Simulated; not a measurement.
# S_i (4-fold void) (+1) in a 54-atom cell of ZnS (F-43m), part 2 of 2

One charge state (+1) of a self-interstitial in ZnS (F-43m), run in a cell of 54 host atoms with 1 S put in.

Plane-wave PAW DFT, r2SCAN; relaxation and single points of a defect supercell at fixed charge in a uniform background.

So far: Starting point; Relaxation, r2SCAN.

**2. Relaxation, r2SCAN (continued)**

Level of this step: plane-wave PAW DFT, r2SCAN; relaxation of all atoms of a defect supercell at fixed charge in a uniform background; PAW set soft_1.

The steps of the relaxation (22 of 27):

| step | energy less that of the first step (eV) | largest force component (eV/Å) |
| --- | --- | --- |
| 1 | 0.0000 | 1.9188 |
| 2 | -1.3631 | 0.7989 |
| 3 | -1.7361 | 0.6573 |
| 5 | -2.0222 | 1.6708 |
| 6 | -2.3049 | 2.0535 |
| 7 | -2.6090 | 2.2082 |
| 8 | -2.9219 | 2.1040 |
| 10 | -3.5671 | 0.8372 |
| 11 | -3.7588 | 0.2703 |
| 12 | -3.8517 | 0.2081 |
| 13 | -3.8713 | 0.1800 |
| 15 | -3.8751 | 0.3107 |
| 16 | -3.8881 | 0.0401 |
| 17 | -3.8964 | 0.0997 |
| 18 | -3.9176 | 0.3660 |
| 20 | -3.9991 | 0.1929 |
| 21 | -3.9767 | 0.2084 |
| 22 | -4.0087 | 0.0483 |
| 23 | -4.0047 | 0.1016 |
| 25 | -4.0107 | 0.0238 |
| 26 | -4.0103 | 0.0601 |
| 27 | -4.0113 | 0.0087 |

Relaxation steps 15, 21, 23, 26 were tried and not accepted.

The atoms that moved most (Å, from the sites as typed, ahead of the random displacement, the mean shift of all atoms taken out):

| atom | dx | dy | dz | length |
| --- | --- | --- | --- | --- |
| S55 | 0.316 | 1.967 | 0.545 | 2.066 |
| S12 | 0.289 | 0.862 | -0.698 | 1.146 |
| Zn25 | -0.339 | 0.234 | -0.206 | 0.461 |
| Zn35 | -0.243 | -0.219 | 0.194 | 0.380 |
| Zn13 | 0.203 | -0.298 | -0.089 | 0.372 |
| Zn31 | 0.180 | 0.132 | 0.150 | 0.269 |
| S54 | 0.096 | -0.156 | 0.045 | 0.188 |
| Zn5 | 0.009 | -0.117 | 0.010 | 0.118 |

The largest force component ends at 0.0087 eV/Å, within the tolerance of 0.02 eV/Å. The energy fell by 4.01 eV, counted from the randomly displaced start.

Neighbours of S55 at the end:

| atom | distance (Å) |
| --- | --- |
| S12 | 2.018 |
| Zn35 | 2.309 |
| Zn13 | 2.509 |
| Zn31 | 2.693 |
| S16 | 3.020 |
| S54 | 3.299 |
| S18 | 3.307 |
| Zn5 | 3.677 |
| S10 | 3.704 |
| Zn25 | 3.708 |
| Zn23 | 3.711 |

Among the atoms that came to bonding distance: S12–S55 2.02 Å (from 2.70).

**3. Single point on the relaxed structure**

The relaxed structure is kept and the sampling changed to a 2×2×2 shifted mesh. This run also reports how far each state near the gap is spread, and the spin density at the nuclei.

The sampling is now a 2×2×2 shifted mesh.

File qp1_M1.point/input.yaml:

```yaml
crystal:
  checkpoint: "../qp1_M1.relax.run"
  host: checkpoint
total_charge: 1
basis:
  ecutwfc: 500
  xc_grid: 2
hamiltonian:
  xc: r2scan
  pseudopotentials: { kind: paw, paw: { folder: soft_1 } }
kpoints:
  mp_grid: { grid: [2, 2, 2], shift: [0.5, 0.5, 0.5] }
magnetization:
  spin_polarized: true
  initial_magnetization: 1
  spin_locking: { lock_magnetization: hard }
scf:
  occupations: { method: fermi_dirac, width: 0.01 }
  max_iter: 60
output:
  forces: true
  eigenvalues: true
  charged_corrections:
    epsilon: 6.09
    static_epsilon: 9.21
    defect_position: [0.083333, 0.75, 0.75]
  eigenstates: { localisation: true }
  populations: true
  efg: {}
checkpoint:
  read: "../qp1_M1.relax.run"
  write: "../qp1_M1.point.run"
  compress: false
  write_wavefunctions: false
  write_every: 100000
```

Command:

```bash
> dft run input.yaml --threads 8 --pin off --max-ram 15073MiB --backend cpu --events-out ev --progress --plain --runs-dir out
```

Numbers of over 12 decimals in the logs are rounded to 6 here.

Log:

```text
[...]
crystal.checkpoint: the structure is that of <dir>, a `relax` run, at its step 27: its result, under r2scan at a charge of 1 e; 55 atoms read, 0 with a starting moment; crystal.structure_sha256 for this input is
[...]
Crystal: 55 atoms, lattice volume = 1057.178 Å³
Basis set: ecut = 500 eV, 26813 PW (Γ), exchange–correlation on 180×180×180 points (8 copies of the dense FFT grid, shifted against one another)
Bands: 301, of which v1, the nominal top of the filled ones, is band 246 counted from 1 (245 counted from 0)
Symmetry: 1 space group operations
[...]
k-points: 4 of 8 (time reversal used)
[...]
Stability of the state it starts from, as read at its close in the collinear treatment: not read, because the mixer in use, unlike msr1, does not test its closes by its own steps (another_mixer); its run was given moments
Starting moments: Σ|m| = 1 μB on 55 of 55 sites; this step starts from the density that it was given
[...]
SCF iter  14: F=-115212.469120 eV  HF=-115212.469120 eV  |F-HF|=1.86e-9  |Δ(HF+E_count)|=   1.05e-8  Δρ=5.10e-7 (↑4.73e-7 ↓5.10e-7)  dr2=7.64e-9  dr2_τ=8.90e-11  dr2_m=1.77e-10  M=1.000 μB ∫|m|=1.153 μB  ethr=3.17e-12  ⟨swp⟩=3.5  Hψ=6372  notcnv=0
SCF 1 converged in 14 iterations: F = -115212.469120 eV  dr2 = 7.64e-9
[...]
this state was not tested for a lower state beside it, because the mixer in use, unlike msr1, does not test its closes by its own steps (another_mixer; see scf.mixing.algorithm and scf.lower_state_search)
SCF converged after 14 iterations
Magnetization: 1.0000 μB (246.0000 up, 245.0000 down)
Absolute magnetization: 1.1552 μB (∫|ρ↑−ρ↓|, with the PAW one-centre terms)
[...]
Per-site moments (μB) at R_I (Å): [(8.520578489535383e-5, 0.956919), (0.017171, 0.946849), (-1.0890372438153779e-5, 0.958097), [... 52 left out ...]
Free energy (F): -115212.469120 eV
[...]
Internal energy: -115212.469120 eV  (E = F + TS)
E sigma→0 (E₀):  -115212.469120 eV
Entropy (-TS):   -0.000000 eV (-0.000 meV/atom)
Fermi energy:    6.070406 (↑ 7.370716, ↓ 6.070406) eV
[...]
--- Forces (eV/Å), atoms counted from 1 ---
  atom   1  Zn     0.01762257     0.05383579     0.05072923
  atom   2  S     -0.05958698     0.03232284    -0.11112414
  [... 2 atoms left out ...]
  atom   5  Zn     0.00090465     0.04003038     0.04267206
  [... 4 atoms left out ...]
  atom  10  S     -0.03438830    -0.02444221    -0.01278631
  [... 2 atoms left out ...]
  atom  13  Zn     0.04383170     0.00991494    -0.01070738
  [... 2 atoms left out ...]
  atom  16  S     -0.00975443    -0.00000325     0.04728974
  atom  17  Zn     0.00845788     0.03838823     0.04321310
  [... 17 atoms left out ...]
  atom  35  Zn     0.00851189    -0.01957875    -0.05157319
  [... 12 atoms left out ...]
  atom  48  S     -0.02915077    -0.01491448    -0.02331278
  [... 3 atoms left out ...]
  atom  52  S     -0.02010665    -0.03260324    -0.02895696
  [... 1 atom left out ...]
  atom  54  S     -0.04740847    -0.00580676     0.01210059
  atom  55  S     -0.00124056     0.13458811    -0.29762142
  max |Σ_I F_I| component: 5.67e-4 eV/Å
--- PAW observables at the nuclei: V_zz in 10²¹ V/m², potentials from the cell's mean, atoms counted from 1 ---
  [... 8 lines on atoms farther from the defect left out ...]
  atom   5  Zn V_zz =    -1.184969   η = 0.0648   by run symmetry: allowed
            electrostatic potential = -3942.630559 V   contact ρ = 169878.072782 e/Å³   contact ρ_s (e/Å³): all electrons -0.015697, valence -0.015181
  [... 8 lines on atoms farther from the defect left out ...]
  atom  10  S  V_zz =    +1.825070   η = 0.5488   by run symmetry: allowed
[...]
atom  13  Zn V_zz =    +8.841342   η = 0.2294   by run symmetry: allowed
[...]
atom  16  S  V_zz =    -2.227224   η = 0.8594   by run symmetry: allowed
[...]
atom  17  Zn V_zz =    -0.770493   η = 0.9972   by run symmetry: allowed
[...]
atom  35  Zn V_zz =    +5.073211   η = 0.3317   by run symmetry: allowed
[...]
atom  48  S  V_zz =    +1.494217   η = 0.2624   by run symmetry: allowed
[...]
atom  52  S  V_zz =    +0.378894   η = 0.0573   by run symmetry: allowed
[...]
atom  54  S  V_zz =    -2.144761   η = 0.8296   by run symmetry: allowed
[...]
atom  55  S  V_zz =   -16.582020   η = 0.9208   by run symmetry: allowed
[...]
--- Charged-cell corrections in eV (Makov–Payne, q = +1.000 e, ε = 6.090 of the electrons, 9.210 with the ions) ---
[...]
E_corr1          = +0.335193  (monopole, q²α_M/2εL)
  F Makov-Payne    = n/a  (the rows are of the electrons' constant alone; dft place-levels tells what screens the charge)
[...]
--- Band table (eV; the first three rows and the last of 8) ---
[...]
[... further k-points left out ...]
--- Löwdin populations: 55 sites ---
  site symbol       q [e]    m [muB]
     0     Zn     10.6694    -0.0003
     1      S      7.0782     0.0270
  [... 2 atoms left out ...]
     4     Zn     10.6697    -0.0001
  [... 4 atoms left out ...]
     9      S      7.1107     0.0188
  [... 2 atoms left out ...]
    12     Zn     10.6742     0.0016
  [... 2 atoms left out ...]
    15      S      7.1046     0.0077
    16     Zn     10.6685    -0.0001
  [... 17 atoms left out ...]
    34     Zn     10.6677     0.0005
  [... 12 atoms left out ...]
    47      S      7.1133     0.0060
  [... 3 atoms left out ...]
    51      S      7.1232    -0.0001
  [... 1 atom left out ...]
    53      S      7.1021     0.0253
    54      S      6.3993     0.3466
  spilling = 0.010637 (of n_electrons = 491.000000)
```

Run time: 4.8 min. Hardware: 8 threads of Arm Neoverse V2, shared host; peak memory 13 GiB.

Reading the cycles: dr2 is the Hartree energy of the density residual (eV), the measure of convergence; HF is the Harris–Foulkes estimate of the energy, which meets the free energy F at convergence.

Under r2SCAN at a 2×2×2 shifted mesh the largest force component on this structure is 0.32 eV/Å, so it isn't at rest in these settings.

States next to the filling edge at the first k-point, on the run's own zero (eigenstates.tsv). The participation number counts the atoms that a state is spread over, of 55; bands count from 0.

| spin | band | energy (eV) | occupation | participation | largest share on | share |
| --- | --- | --- | --- | --- | --- | --- |
| down | 239 | 5.211 | 1.00 | 42.4 | S32 | 0.04 |
| down | 240 | 5.240 | 1.00 | 40.4 | S38 | 0.04 |
| down | 241 | 5.292 | 1.00 | 42.4 | S32 | 0.04 |
| down | 242 | 5.575 | 1.00 | 12.5 | S12 | 0.21 |
| down | 243 | 5.705 | 1.00 | 40.4 | S14 | 0.04 |
| down | 244 | 5.718 | 1.00 | 37.2 | S12 | 0.07 |
| down | 245 | 6.197 | 0.00 | 4.7 | S12 | 0.34 |
| down | 246 | 8.913 | 0.00 | 52.1 | Zn31 | 0.03 |
| down | 247 | 9.633 | 0.00 | 41.1 | Zn31 | 0.07 |
| down | 248 | 9.689 | 0.00 | 37.3 | Zn25 | 0.06 |
| down | 249 | 9.769 | 0.00 | 41.8 | Zn31 | 0.06 |
| up | 240 | 5.223 | 1.00 | 41.7 | S38 | 0.04 |
| up | 241 | 5.248 | 1.00 | 20.6 | S12 | 0.15 |
| up | 242 | 5.304 | 1.00 | 26.9 | S12 | 0.10 |
| up | 243 | 5.576 | 1.00 | 15.1 | S12 | 0.15 |
| up | 244 | 5.696 | 1.00 | 40.0 | S14 | 0.04 |
| up | 245 | 5.712 | 1.00 | 38.9 | S12 | 0.06 |
| up | 246 | 8.904 | 0.00 | 51.9 | Zn31 | 0.04 |
| up | 247 | 9.615 | 0.00 | 39.7 | Zn31 | 0.06 |
| up | 248 | 9.669 | 0.00 | 36.0 | Zn13 | 0.06 |
| up | 249 | 9.755 | 0.00 | 41.5 | Zn31 | 0.07 |
| up | 250 | 9.814 | 0.00 | 32.1 | S12 | 0.09 |

Under r2SCAN at the first k-point of a 2×2×2 shifted mesh, the highest filled state is spin down, spread over 37 of 55 atoms, and the lowest empty one, 0.48 eV above it, is spin down, spread over 5 of 55 atoms.

Löwdin populations of the atoms near the centre, and their excess over far atoms of the same element, which can also hold differences between inequivalent host sites (the log counts sites from 0):

| atom | distance from the centre (Å) | electrons | excess |
| --- | --- | --- | --- |
| S55 | 2.07 | 6.399 | -0.717 |
| Zn13 | 2.36 | 10.674 | 0.004 |
| Zn17 | 2.37 | 10.669 | -0.001 |
| Zn5 | 2.42 | 10.670 | 0.000 |
| Zn35 | 2.49 | 10.668 | -0.002 |
| S48 | 2.67 | 7.113 | -0.003 |
| S10 | 2.72 | 7.111 | -0.006 |
| S16 | 2.73 | 7.105 | -0.012 |

The largest moments in the atoms' spheres: S12 0.21, S55 0.17, S8 0.04, S18 0.03, S2 0.02, S54 0.02 μB.

Isotropic hyperfine couplings from the contact spin densities (Fermi contact term with core polarisation, no dipolar part), the largest:

| atom | isotope | distance from the centre (Å) | contact spin density (e/Å³) | A (MHz) |
| --- | --- | --- | --- | --- |
| S12 | 33S | 3.64 | 0.552 | 28.1 |
| S55 | 33S | 2.07 | 0.526 | 26.8 |
| Zn31 | 67Zn | 4.70 | -0.398 | -16.5 |
| S8 | 33S | 5.96 | 0.273 | 13.9 |
| S18 | 33S | 4.67 | 0.240 | 12.2 |
| Zn25 | 67Zn | 4.85 | -0.211 | -8.8 |
| Zn35 | 67Zn | 2.49 | -0.166 | -6.9 |
| Zn13 | 67Zn | 2.36 | -0.159 | -6.6 |
| S44 | 33S | 4.62 | 0.115 | 5.9 |
| S10 | 33S | 2.72 | 0.0949 | 4.8 |

From the caveats of place-levels on the r2SCAN run of this state at a 2×2×2 shifted mesh, each cut to its opening words:

- charge +1 (1 μB): its alignment with the host at atomic sites is doubtful: a part of the defect, S at [0.2425, 0.5055, 0.0311], stands 3.64 Å off the defect's place or the [...]
- charge +1 (1 μB): the far atoms show a dipole or second moment of the defect's charge, for which the correction takes or leaves out 0.063 eV: further moments aren't read, and [...]
- charge +1 (1 μB): flagged: stability check not made

**4. What came out**

| Item | Value |
| --- | --- |
| charge | +1 |
| total moment | 1.00 μB, locked in the input |
| energy gained in the first finished relaxation of this state as set up | 4.01 eV, from the start as set up |
| largest displacement from the places given at the start | 2.07 Å |
| neighbours of S55 | S 2.02, Zn 2.31, Zn 2.51, Zn 2.69, S 3.02, S 3.30, S 3.31 Å |
| correction by place-levels, image charge and alignment (r2SCAN) | 0.37 eV |
| highest filled state at the first k-point | spin down, spread over 37 of 55 atoms |
| lowest empty state at the first k-point | 0.48 eV above it, spin down, spread over 5 of 55 atoms |

In words: At charge +1 the cell relaxes by 4.01 eV from its start (a figure that depends in part on that start) in its first finished relaxation; after the last one (r2SCAN) atoms stand up to 2.07 Å from the places given at the start; at the first k-point the highest filled state is spread over 37 of 55 atoms and the lowest empty one lies 0.48 eV above it. place-levels (r2SCAN) holds charge +1 at 1 μB, and puts (+1/0) at 0.28 eV above the valence top, with a gap of 2.70 eV. The energy fell by 4.011 eV from the randomly displaced start; against the sites as typed, S55 ends farthest off, by 2.07 Å, once the mean shift is taken out. S55 ends 2.07 Å from where it was put, so the defect's name tells the start alone. Against a neutral run at the same places, place-levels reads the difference in charge as narrow (0.98 Å where it is widest against the cell, wide from 1.62 Å); the carrier so read can be that of either run. Keep in mind: r2SCAN makes the gap too small and tends to spread out bound carriers; force components of up to 0.32 eV/Å remain in a run at the final settings.

[Logs are printed without paths, hosts, clocks, repeated set-up lines and the standing remarks that a program may print on its own settings, such as how far it seeks lower states.]

[Hosts, paths, dates, database ids (printed as entryN), source tags and the programs' standing remarks are cut or masked in the printed files.]

[A defect's name tells the site on which it was built; relaxed atoms can leave that site.]

[For some hosts the program warned that the k-mesh of the response run may be too coarse for force constants and the static dielectric constant; such warnings are not shown here.]
